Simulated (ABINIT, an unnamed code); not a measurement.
# LiH2N (P-42_1m): one GW calculation in two programs, part 2 of 2

Aim: repeat a many-body step on LiH2N (P-42_1m) in a second program.

ABINIT 10.8.3 and the unnamed code; LDA and many-body steps on it, plane waves. Known limits of the many-body steps: not at the basis limit; coarse k mesh.

So far. Step 3 (Screening, 4×4×2 mesh, 49 bands, screening to 114.3 eV): Local fields lower ε∞ by 10 %. On a Γ-centred mesh this coarse the value itself is usually too large, while a short band sum pulls it down. Step 4 (ABINIT, norm-conserving, Godby-Needs plasmon pole): The gap on the mesh goes from 3.31 eV to 5.56 eV, a correction of +2.26 eV.

### Step 6. ABINIT, norm-conserving, contour deformation

This step: G0W0 on LDA, plane waves, norm-conserving pseudopotentials.

Contents of run.abi:

```
acell 3*1.0 Angstrom
rprim 
  3.549629640000 0.000000000000 0.000000000000
  0.000000000000 3.549629640000 0.000000000000
  0.000000000000 0.000000000000 4.747717750000
ntypat 3
znucl 3 1 7
natom 8
typat 1 1 2 2 2 2 3 3
xred 
  0.500000000000 0.500000000000 0.000000000000
  0.000000000000 0.000000000000 0.000000000000
  0.155680380000 0.655680380000 0.640877360000
  0.344319620000 0.155680380000 0.359122640000
  0.844319620000 0.344319620000 0.640877360000
  0.655680380000 0.844319620000 0.359122640000
  0.000000000000 0.500000000000 0.780522380000
  0.500000000000 0.000000000000 0.219477620000
pp_dirpath "pseudos"
pseudos "Li.upf, H.upf, N.upf"
ecut 36
ngkpt 4 4 2
nshiftk 1
shiftk 0 0 0
kptopt 1
chksymbreak 0
istwfk *1
occopt 1
irdwfk 1
optdriver 4
nband 49
gwcalctyp 2
ecutsigx 36
symsigma 1
nkptgw 1
kptgw 
  0.0000000000 0.0000000000 0.0000000000
bdgw 
  9 12
ecuteps 4.2
irdscr 1
indata_prefix "in"
outdata_prefix "out"
tmpdata_prefix "tmp"
```

Started as:

```bash
$ OMP_NUM_THREADS=1 mpirun -n 4 abinit run.abi > log
```

Numbers of over 12 decimals in the logs are rounded to 6 here.

What it wrote:

```text
.Version 10.8.3 of ABINIT. v10.8.2 released Aug 2026.

 Symmetries : space group P-4 2_1 m (#113); Bravais tP (primitive tetrag.)
[... echo of the input left out ...]
== DATASET  1 ==================================================================
-   mpi_nproc: 4, omp_nthreads: 1 (-1 if OMP is not activated)

--- !DatasetInfo
iteration_state: {dtset: 1, }
dimensions: {natom: 8, nkpt: 12, mband: 49, nsppol: 1, nspinor: 1, nspden: 1, mpw: 4184, }
cutoff_energies: {ecut:  36.0, pawecutdg:  -1.0, }
electrons: {nelect:   2.00000000E+01, charge:   0.00000000E+00, occopt:   1.00000000E+00, tsmear:   1.00000000E-02, }

 SIGMA: Calculation of the GW corrections

 Based on a program developped by R.W. Godby, V. Olevano, G. Onida, and L. Reining.
 Incorporated in ABINIT by V. Olevano, G.-M. Rignanese, and M. Torrent.
.Using double precision arithmetic ; gwpc =  8

[... cell and pseudopotentials left out ...]
--------------------------------------------------------------------------------

 ==== K-mesh for the wavefunctions ====
 Number of points in the irreducible wedge :    12
[... list of points left out ...]
 Together with  8 symmetry operations and time-reversal symmetry
 yields    32 points in the full Brillouin Zone.

 ==== Q-mesh for screening function ====
 Number of points in the irreducible wedge :    12
[... list of points left out ...]
 Together with  8 symmetry operations and time-reversal symmetry
 yields    32 points in the full Brillouin Zone.

 vcoul_init : cutoff-mode = AUXILIARY_FUNCTION
 q-points for optical limit:   1
     1)      0.000010    0.000020    0.000030
 setmesh: FFT mesh size selected  =    40x   40x   50
          total number of points  =        80000

 Number of electrons calculated from density =   20.0000; Expected =   20.0000
[...]
number of symmetry operations                       8
 number of k-points in BZ                           32
 number of q-points in BZ                           32
 number of frequencies for dSigma/dE                 9
 frequency step for dSigma/dE [eV]                0.25
 number of omega for Sigma on real axis              0
 max omega for Sigma on real axis  [eV]           0.00
 zcut for avoiding poles [eV]                     0.10

 EPSILON^-1 parameters (SCR file):
 dimension of the eps^-1 matrix on file            157
 dimension of the eps^-1 matrix used               157
 number of plane-waves for wavefunctions          4173
 number of bands                                    49
 number of q-points in IBZ                          12
 number of frequencies                              24
 number of real frequencies                         16
 number of imag frequencies                          8

 matrix elements of self-energy operator (all in [eV])

 Perturbative Calculation

--- !SelfEnergy_ee
iteration_state: {dtset: 1, }
kpoint     : [   0.000,    0.000,    0.000, ]
spin       : 1
KS_gap     :    3.308
QP_gap     :    5.544
Delta_QP_KS:    2.236
data: !SigmaeeData |
     Band     E0 <VxcDFT>   SigX SigC(E0)      Z dSigC/dE  Sig(E)    E-E0       E
        9  -0.200 -15.852 -20.254   3.406   0.769  -0.301 -16.618  -0.765  -0.965
        9   0.000   0.000   0.000   0.000   0.000   0.000   0.000   0.000   0.000
       10  -0.200 -15.852 -20.254   3.406   0.769  -0.301 -16.618  -0.765  -0.965
[...]
12   4.922  -7.800  -3.051  -3.098   0.841  -0.190  -6.412   1.388   6.310
       12   0.000   0.000   0.000   0.000   0.000   0.000   0.000   0.000   0.000

== END DATASET(S) ==============================================================
================================================================================

 -outvars: echo values of variables after computation  --------
           etotal      0.0000000000E+00
            nband          49
             nkpt          12
          spgroup         113
 [... the other variables as echoed above ...]

 Calculation completed.
```

This step gave:

| Item | Value |
| --- | --- |
| G0W0 gap on the points computed | 5.543 eV |
| starting gap on the mesh | 3.308 eV |
| k of the valence top | 0, 0, 0 |
| k of the conduction bottom | 0, 0, 0 |
| Z at the valence top | 0.769 |
| Z at the conduction bottom | 0.828 |
| least direct G0W0 gap on the computed points | 5.543 eV |

Against G0W0 in ABINIT (4×4×2 mesh, 49 bands, screening to 114.3 eV, Godby-Needs plasmon pole), the gap moves by −0.021 eV.

### Step 7. The unnamed code, norm-conserving, Godby-Needs plasmon pole

This step: unnamed code; G0W0 on LDA, plane waves, norm-conserving pseudopotentials.

Now the one-shot GW correction: screening in the RPA, then the self-energy of the levels asked for.

Contents of input.yaml:

```yaml
crystal:
  lattice:
    - [3.54962964, 0.0, 0.0]
    - [0.0, 3.54962964, 0.0]
    - [0.0, 0.0, 4.74771775]
  atoms:
    - { symbol: Li, position: [0.5, 0.5, 0.0] }
    - { symbol: Li, position: [0.0, 0.0, 0.0] }
    - { symbol: H, position: [0.15568038, 0.65568038, 0.64087736] }
    - { symbol: H, position: [0.34431962, 0.15568038, 0.35912264] }
    - { symbol: H, position: [0.84431962, 0.34431962, 0.64087736] }
    - { symbol: H, position: [0.65568038, 0.84431962, 0.35912264] }
    - { symbol: "N", position: [0.0, 0.5, 0.78052238] }
    - { symbol: "N", position: [0.5, 0.0, 0.21947762] }
kpoints:
  mp_grid: { grid: [4, 4, 2] }
hamiltonian:
  xc: lda
  pseudopotentials: { kind: nc, accuracy: standard }
scf:
  occupations: { method: fixed }
gw:
  n_empty_bands: 39
  ecut_chi: 114.29
  qp_bands: [v2, c2]
  qp_kpoints: [[0.0, 0.0, 0.0]]
  screening: { model: godby_needs }
  pair_densities: pseudo
  plasmon_pole_fit_frequency: 21.4707
basis:
  ecutwfc: 979.61
```

Started as:

```bash
$ dft run input.yaml --threads 4 --pin off --max-ram 7372MiB --backend cpu --events-out ev --progress --plain --runs-dir out
```

What it wrote:

```text
Warning: basis.ecutwfc = 979.61 eV is below the records' recommended 1142.878222 eV, and the density's cutoff is lower with it unless basis.ecutrho_ratio is high enough to keep the records' density cutoff: compare with a run at a higher cutoff
Engine: dft, x86_64-unknown-linux-gnu
Pseudopotentials: kind: nc
Pseudopotential: Li, nc, valence charge 3, recommended cutoff 1006.821291 eV (normal), Li.nc.paw (PseudoDojo's, or run here from an input of PseudoDojo's; its table is named by hamiltonian.pseudopotentials.accuracy)
Pseudopotential: H, nc, valence charge 1, recommended cutoff 1006.821291 eV (normal), H.nc.paw (PseudoDojo's, or run here from an input of PseudoDojo's; its table is named by hamiltonian.pseudopotentials.accuracy)
Pseudopotential: N, nc, valence charge 5, recommended cutoff 1142.878222 eV (normal), N.nc.paw (PseudoDojo's, or run here from an input of PseudoDojo's; its table is named by hamiltonian.pseudopotentials.accuracy)
Functional definition: SPW92
  exchange = slater_x
  correlation = pw_c
Crystal: 8 atoms, lattice volume = 59.821 Å³
Basis set: ecut = 979.61 eV, 4173 PW (Γ)
Bands: 18, of which v1, the nominal top of the filled ones, is band 10 counted from 1 (9 counted from 0)
Symmetry: 8 space group operations
Space group: P-421m (ITA 113), of the structure as read, at distance tolerance 3.9e-5 Å
k-points: 12 of 32
Non-local potential: Li, projectors of the file, l = 0: 2, l = 1: 2
Non-local potential: H, projectors of the file, l = 0: 2, l = 1: 1
Non-local potential: N, projectors of the file, l = 0: 2, l = 1: 2
Initial density: superposition of atomic densities (chi_scale 0.1, normalization cell, long waves kept (reshape's long-wave potential 0.05 eV rms))
Initial wavefunctions: pseudopotential atomic-orbital guess
Functional: x = slater, c = lda
SCF iter   1: F=—  HF=-1022.585561 eV  |F-HF|=—  |Δ(HF+E_count)|=         —  Δρ=1.27e-1  dr2=1.35e1  ethr=3.10e-3  ⟨swp⟩=4.8  Hψ=1024  notcnv=0  defer=67
preconditioner: auto → none  [insulator: Δε(μ)=5.700 eV  Ē_g=16.665 eV  n_scr=14 (ndim 8)  ℏωp=19.2 eV  f_vac=0.000  ε∞_Penn≈2.3]
SCF iter   2: F=—  HF=-1018.903238 eV  |F-HF|=—  |Δ(HF+E_count)|=    3.68e0  Δρ=8.33e-2  dr2=2.69e0  ethr=3.10e-3  ⟨swp⟩=4.8  Hψ=585  notcnv=0  defer=69
SCF iter   3: F=—  HF=-1018.179149 eV  |F-HF|=—  |Δ(HF+E_count)|=   7.24e-1  Δρ=2.52e-2  dr2=2.17e-1  ethr=3.10e-3  ⟨swp⟩=2.9  Hψ=458  notcnv=0  defer=69
SCF iter   4: F=—  HF=-1018.106036 eV  |F-HF|=—  |Δ(HF+E_count)|=   7.31e-2  Δρ=2.40e-3  dr2=2.31e-3  ethr=1.08e-3  ⟨swp⟩=3.0  Hψ=289  notcnv=0  defer=72
SCF iter   5: F=—  HF=-1018.105575 eV  |F-HF|=—  |Δ(HF+E_count)|=   4.61e-4  Δρ=6.38e-4  dr2=1.02e-4  ethr=1.15e-5  ⟨swp⟩=2.8  Hψ=352  notcnv=0  defer=72
SCF iter   6: F=—  HF=-1018.105571 eV  |F-HF|=—  |Δ(HF+E_count)|=   4.93e-6  Δρ=1.39e-4  dr2=1.17e-5  ethr=5.11e-7  ⟨swp⟩=2.7  Hψ=282  notcnv=0  defer=71
SCF iter   7: F=—  HF=-1018.105568 eV  |F-HF|=—  |Δ(HF+E_count)|=   2.83e-6  Δρ=1.78e-5  dr2=1.20e-7  ethr=5.83e-8  ⟨swp⟩=2.0  Hψ=244  notcnv=0  defer=45
SCF iter   8: F=-1018.105568 eV  HF=-1018.105568 eV  |F-HF|=4.90e-10  |Δ(HF+E_count)|=   2.28e-8  Δρ=2.91e-6  dr2=2.59e-9  ethr=5.00e-10  ⟨swp⟩=10.2  Hψ=1274  notcnv=0
SCF 1 converged in 8 iterations: F = -1018.105568 eV  dr2 = 2.59e-9
NSCF: frozen V_eff on 12 k-points
G₀W₀ screening: q 1/12
[... further progress lines ...]
SCF converged after 8 iterations
Free energy (F): -1018.105568 eV
Harris-Foulkes:  -1018.105568 eV  (|F-HF|=4.90e-10)
Internal energy: -1018.105568 eV  (E = F + TS)
E sigma→0 (E₀):  -1018.105568 eV
Fermi energy:    0.963747 eV
--- Per-component energies (eV) ---
  E_band       = -243.739342
  E_kinetic    = 735.171008
  E_local      = -914.775692  (includes V_loc(G=0)·N_el)
  E_nonlocal   = -317.110570
  E_hartree    = 301.968463
  E_xc         = -292.101769
  E_vxc        = -350.961033  (∫ρ·V_xc dr)
  E_ewald      = -531.257007
  E_smearing   = -0.000000  (= −TS)
  E_closure    = -0.000000  (closes the sum)
  Σ components = -1018.105568   (vs F -1018.105568, Δ=0.00e0)
--- Band table (eV; the first three rows and the last of 12) ---
  k-point 0: bands = [... 6 lower, -2.6450, -0.4858, 0.9637, 0.9637, 4.2718, 6.0854, 10.3134, 10.3134, ... 4 higher]
  k-point 1: bands = [... 6 lower, -2.0021, -1.6965, 0.8004, 0.8004, 5.2468, 7.8447, 9.7371, 10.7437, ... 4 higher]
  k-point 2: bands = [... 6 lower, -2.4235, -0.9455, 0.4298, 0.6725, 5.4199, 7.2514, 9.1854, 10.7526, ... 4 higher]
  k-point 11: bands = [... 6 lower, -2.1535, -2.1535, -0.1387, -0.1387, 7.6464, 7.6464, 9.1016, 9.1016, ... 4 higher]
--- G₀W₀: ω_p = 21.4707 eV, 32 q-points, 39 empty bands' worth ---
  eigenvalues of the whole cell's RPA ε∞ on this k-mesh (on a slab, of 1 + 4πα/V) = 2.7162, 2.8906, 2.8906; static W/v taken at q = 0 is 0.356431
  GN-PPA: 195988/885521 pairs with Re ω̃² < 0 across q-mesh
  bands read: the sum over 49 bands ends inside a degenerate multiplet in 7 slots, whose members it reads at an even weight; the widest, k=1: bands 49 to 50 (counted from 1) at 1/2 each
    ik  band        ε_KS         Σx   Σc(E_QP)       V_xc       Z   E_QP_lin       E_QP  E_QP is
     0     9      0.9637   -20.4366     3.7112   -15.8521  0.7931     0.0847     0.0904  root
     0    10      0.9637   -20.4366     3.7112   -15.8521  0.7931     0.0847     0.0904  root
     0    11      4.2718    -5.6539    -3.2386   -10.3184  0.8414     5.7096     5.6977  root
     0    12      6.0854    -3.0506    -3.4120    -7.8002  0.8556     7.4339     7.4229  root
```

The job ended after 3.8 s (4 threads; peak memory 0.49 GiB; 13 s of CPU time).

In the SCF lines HF is the Harris–Foulkes energy and dr2 the Hartree energy of the density residual, in eV; the loop may stop once dr2 is under the threshold and the program's other checks hold. Hψ counts applications of the Hamiltonian.

This step gave:

- G0W0 gap on the points computed: 5.607 eV
- starting gap on the mesh: 3.308 eV
- Z at the valence top: 0.7931
- Z at the conduction bottom: 0.8414
- k of the valence top: 0, 0, 0
- k of the conduction bottom: 0, 0, 0
- gap by the linearised equation: 5.625 eV

Against G0W0 in ABINIT (4×4×2 mesh, 49 bands, screening to 114.3 eV, Godby-Needs plasmon pole), the gap moves by +0.043 eV.

### Step 8. The unnamed code, PAW, contour deformation

This step: G0W0 on LDA, plane waves, PAW.

Edit input.yaml of step 7 so:

```diff
@@ -18,3 +18,2 @@
   xc: lda
-  pseudopotentials: { kind: nc, accuracy: standard }
 scf:
@@ -26,6 +25,2 @@
   qp_kpoints: [[0.0, 0.0, 0.0]]
-  screening: { model: godby_needs }
-  pair_densities: pseudo
-  plasmon_pole_fit_frequency: 21.4707
-basis:
-  ecutwfc: 979.61
+  screening: { model: contour_deformation }
```

What it wrote:

```text
[...]
Crystal: 8 atoms, lattice volume = 59.821 Å³
Basis set: ecut = 420 eV, 1171 PW (Γ)
Bands: 18, of which v1, the nominal top of the filled ones, is band 10 counted from 1 (9 counted from 0)
Symmetry: 8 space group operations
[...]
k-points: 12 of 32
[...]
SCF iter   1: F=—  HF=-1217.850274 eV  |F-HF|=—  |Δ(HF+E_count)|=         —  Δρ=1.16e-2  dr2=5.19e-2  ethr=1.77e-3  ⟨swp⟩=4.9  Hψ=894  notcnv=0  defer=62
[...]
SCF iter   6: F=-1217.823562 eV  HF=-1217.823562 eV  |F-HF|=7.49e-10  |Δ(HF+E_count)|=   1.91e-7  Δρ=9.24e-6  dr2=2.15e-8  ethr=5.00e-10  ⟨swp⟩=7.4  Hψ=945  notcnv=0
SCF 1 converged in 6 iterations: F = -1217.823562 eV  dr2 = 2.15e-8
[...]
NSCF: frozen V_eff on 12 k-points
G₀W₀ screening: q 1/12
[... further progress lines ...]
SCF converged after 6 iterations
Free energy (F): -1217.823562 eV
[...]
Internal energy: -1217.823562 eV  (E = F + TS)
E sigma→0 (E₀):  -1217.823562 eV
Fermi energy:    1.014658 eV
[...]
--- Band table (eV; the first three rows and the last of 12) ---
  k-point 0: bands = [... 6 lower, -2.6193, -0.4575, 1.0147, 1.0147, 4.3382, 6.1231, 10.3359, 10.3359, ... 4 higher]
  k-point 1: bands = [... 6 lower, -1.9627, -1.6805, 0.8508, 0.8508, 5.3223, 7.8741, 9.7732, 10.7802, ... 4 higher]
  k-point 2: bands = [... 6 lower, -2.3966, -0.9168, 0.4805, 0.7236, 5.4870, 7.2913, 9.2394, 10.7717, ... 4 higher]
  k-point 11: bands = [... 6 lower, -2.1232, -2.1232, -0.0886, -0.0886, 7.6915, 7.6915, 9.1653, 9.1653, ... 4 higher]
--- G₀W₀: contour deformation, 6 samples at zero and on the imaginary axis and 1 off it, 32 q-points, 39 empty bands' worth ---
[...]
0     9      1.0147   -20.9457     3.6550   -16.5953  0.7717     0.3117     0.3193  root
     0    10      1.0147   -20.9457     3.6550   -16.5953  0.7717     0.3117     0.3193  root
     0    11      4.3382    -6.3116    -3.2652   -11.0479  0.8303     5.8341     5.8092  root
     0    12      6.1231    -3.1556    -3.4259    -7.9214  0.8427     7.4846     7.4629  root
```

Run time: 2.5 s. Hardware: 4 threads; peak memory 0.37 GiB; 7.8 s of CPU time.

This step gave:

- G0W0 gap on the points computed: 5.490 eV
- starting gap on the mesh: 3.324 eV
- Z at the valence top: 0.7717
- Z at the conduction bottom: 0.8303
- k of the valence top: 0, 0, 0
- k of the conduction bottom: 0, 0, 0
- gap by the linearised equation: 5.522 eV

Against G0W0 in ABINIT (4×4×2 mesh, 49 bands, screening to 114.3 eV, contour deformation), the gap moves by −0.053 eV.

### Step 9. The unnamed code, norm-conserving, contour deformation

This step: G0W0 on LDA, plane waves, norm-conserving pseudopotentials.

Edit input.yaml of step 8 so:

```diff
@@ -18,2 +18,3 @@
   xc: lda
+  pseudopotentials: { kind: nc, accuracy: standard }
 scf:
@@ -26 +27,4 @@
   screening: { model: contour_deformation }
+  pair_densities: pseudo
+basis:
+  ecutwfc: 979.61
```

What it wrote:

```text
[...]
Crystal: 8 atoms, lattice volume = 59.821 Å³
Basis set: ecut = 979.61 eV, 4173 PW (Γ)
Bands: 18, of which v1, the nominal top of the filled ones, is band 10 counted from 1 (9 counted from 0)
Symmetry: 8 space group operations
[...]
k-points: 12 of 32
[...]
k-point 11: bands = [... 6 lower, -2.1535, -2.1535, -0.1387, -0.1387, 7.6464, 7.6464, 9.1016, 9.1016, ... 4 higher]
[...]
0     9      0.9637   -20.4366     3.7297   -15.8521  0.7714     0.0973     0.1090  root
     0    10      0.9637   -20.4366     3.7297   -15.8521  0.7714     0.0973     0.1090  root
     0    11      4.2718    -5.6539    -3.2516   -10.3184  0.8298     5.7075     5.6846  root
     0    12      6.0854    -3.0506    -3.4243    -7.8002  0.8426     7.4318     7.4106  root
[key lines of the parts left out:]
SCF converged after 8 iterations
Free energy (F): -1018.105568 eV
Fermi energy:    0.963747 eV
```

Run time: 4.6 s. Hardware: 4 threads; peak memory 0.5 GiB; 16 s of CPU time.

Numbers from this step:

```yaml
g0w0_gap_on_the_points_computed: 5.576 eV
starting_gap_on_the_mesh: 3.308 eV
k_of_the_valence_top: 0, 0, 0
k_of_the_conduction_bottom: 0, 0, 0
gap_by_the_linearised_equation: 5.610 eV
```

Against G0W0 in ABINIT (4×4×2 mesh, 49 bands, screening to 114.3 eV, contour deformation), the gap moves by +0.033 eV.

### Step 10. The runs together

Times are wall times on the hardware named with each run, good to a factor of about two. A run's time includes the screening step that it read.

```
                                              run   mesh  bands  screening cutoff (eV)  DFT gap (eV)  gap on the mesh (eV)  direct (eV)  ε∞ used   time
ABINIT, norm-conserving, Godby-Needs plasmon pole  4×4×2     49                  114.3         3.308                 5.564        5.564     2.79      -
     ABINIT, norm-conserving, contour deformation  4×4×2     49                  114.3         3.308                 5.543        5.543     2.80      -
unnamed code, norm-conserving, Godby-Needs plasmon pole  4×4×2     49                 114.29         3.308                 5.607            -     2.83  3.8 s
                unnamed, PAW, contour deformation  4×4×2     49                 114.29         3.324                 5.490            -     2.83  2.5 s
    unnamed, norm-conserving, contour deformation  4×4×2     49                 114.29         3.308                 5.576            -     2.83  4.6 s
```

### Step 11. Outcome

```
ABINIT, norm-conserving, Godby-Needs plasmon pole : 5.564 eV
ABINIT, norm-conserving, contour deformation      : 5.543 eV
unnamed code, norm-conserving, Godby-Needs plasmon pole : 5.607 eV
unnamed code, PAW, contour deformation                  : 5.490 eV
unnamed code, norm-conserving, contour deformation      : 5.576 eV
known limits                                      : not at the basis limit; coarse k mesh
```

**Reading.** The unnamed code, norm-conserving, Godby-Needs plasmon pole lies +0.043 eV from ABINIT, norm-conserving, Godby-Needs plasmon pole; the starts differ by −0.0002 eV and the shifts by +0.043 eV. The unnamed code solves the quasiparticle equation for its root while ABINIT linearises it; linearised, the unnamed code gives 5.625 eV, +0.061 eV from ABINIT. The unnamed code, PAW, contour deformation lies −0.053 eV from ABINIT, norm-conserving, contour deformation; the starts differ by +0.015 eV and the shifts by −0.068 eV. The unnamed code solves the quasiparticle equation for its root while ABINIT linearises it; linearised, the unnamed code gives 5.522 eV, −0.021 eV from ABINIT. The unnamed code, norm-conserving, contour deformation lies +0.033 eV from ABINIT, norm-conserving, contour deformation; the starts differ by −0.0002 eV and the shifts by +0.033 eV. The unnamed code solves the quasiparticle equation for its root while ABINIT linearises it; linearised, the unnamed code gives 5.610 eV, +0.067 eV from ABINIT. Rows with PAW differ in potentials and in the treatment of core-valence exchange; only pairs with norm-conserving files and the same frequency model test the programs themselves. The unnamed code builds its density on the GW mesh itself and its time holds the whole chain; ABINIT read a density from a denser mesh. Bands and cutoff are finite, so the gap is not at the basis limit. The miss can reach some tenths of an eV and take either sign; the mesh is an error of its own. In the G0W0 runs levels were corrected at 1 k point alone, so a gap called «on the mesh» is the least over those, and an edge elsewhere would be missed. The 4×4×2 mesh is coarse for this cell (its supercell is 9 Å along the shortest edge). The RPA ε∞ on it, from the LDA start, is 2.72 and 2.89; such meshes misread the long-range screening, most where the gap is narrow.

[Paths, hosts, dates, memory and timing lines, banners, echoed tables and standing remarks are left out of the program output.]

[Logs are printed without paths, hosts, clocks, repeated set-up lines and the standing remarks that a program may print on its own settings, such as how far it seeks lower states.]

[Runs of the session that timed out or met a known fault of the program may be left out.]

[Hosts, paths, dates, database ids (printed as entryN), source tags and the programs' standing remarks are cut or masked in the printed files.]

[G0W0 gaps are taken among the corrected bands and points alone; a level outside them can change the order at an edge.]

[Where the unnamed code stands beside ABINIT at settings called matched, ABINIT's density can come from a denser mesh and the files from another edition; pairs whose starting gaps differed by over 0.03 eV were left out, so agreement reads better than it is.]
